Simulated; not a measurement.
Records of electronic-structure calculations.

```
! title: TaC (Fm-3m): coupling and resistivity against added charge
! method: DFT PBE, scalar-relativistic, plane waves, PAW; PAW set soft_1
! program: unnamed code
! settings of one run: cutoff 420 eV, 12×12×12 k-mesh, Methfessel-Paxton occupations, smearing width 0.2 eV, 16×16×16 scattering mesh, 4×4×4 q-mesh, PAW set soft 1
! cost: 11 runs, 42 min in all on 8 threads of AMD EPYC 7R43, shared host (the runs of this entry)
! notes: No spin–orbit coupling, which matters for Ta. The cell is held at the neutral lattice, and the background stands in for dopants, which would also scatter. In the run quoted no mode is imaginary at the wavevectors of the 4×4×4 mesh; wavevectors off that mesh are interpolated. Only scattering by harmonic phonons counts; impurities, grain boundaries and thermal expansion are left out.
! run: PBE, q 4×4×4, k 12×12×12, scattering 16×16×16
! coupling constant λ: 0.791
! log mean phonon energy ħω_log: 21.5 meV
! states at the Fermi level: 0.314 states/eV/spin/cell
! resistivity at 300 K: 16.2 μΩ cm
! Drude plasma energy: 8.17 eV
! resistivity times mean free path: 7.09 × 10⁻¹⁶ Ω m²
! Hall coefficient at 300 K: -10 × 10⁻¹¹ m³/C
! change between its two finest scattering meshes: λ 2 %
! time of that run: 4.5 min
! -0.2 electrons a cell: N(E_F), λ, ρ(300 K): 0.298 states/eV a spin, 0.647, 14.2 μΩ cm
! -0.15 electrons a cell: N(E_F), λ, ρ(300 K): 0.304 states/eV a spin, 0.681, 14.8 μΩ cm
! -0.1 electrons a cell: N(E_F), λ, ρ(300 K): 0.307 states/eV a spin, 0.712, 15.2 μΩ cm
! -0.05 electrons a cell: N(E_F), λ, ρ(300 K): 0.310 states/eV a spin, 0.744, 15.5 μΩ cm
! +0 electrons a cell: N(E_F), λ, ρ(300 K): 0.314 states/eV a spin, 0.791, 16.2 μΩ cm
! +0.05 electrons a cell: N(E_F), λ, ρ(300 K): 0.320 states/eV a spin, 0.852, 17.1 μΩ cm
! +0.1 electrons a cell: N(E_F), λ, ρ(300 K): 0.326 states/eV a spin, 0.908, 18.0 μΩ cm
! +0.15 electrons a cell: N(E_F), λ, ρ(300 K): 0.336 states/eV a spin, 0.990, 19.2 μΩ cm
! +0.2 electrons a cell: N(E_F), λ, ρ(300 K): 0.343 states/eV a spin, 1.11, 21.4 μΩ cm
CELL_PARAMETERS angstrom
0.00000 2.23788 2.23788
2.23788 0.00000 2.23788
2.23788 2.23788 0.00000
ATOMIC_POSITIONS crystal
Ta 0.00000 0.00000 0.00000
C 0.50000 0.50000 0.50000
```

[Logs are printed without paths, hosts, clocks, repeated set-up lines and the standing remarks that a program may print on its own settings, such as how far it seeks lower states.]

[Hosts, paths, dates, database ids (printed as entryN), source tags and the programs' standing remarks are cut or masked in the printed files.]
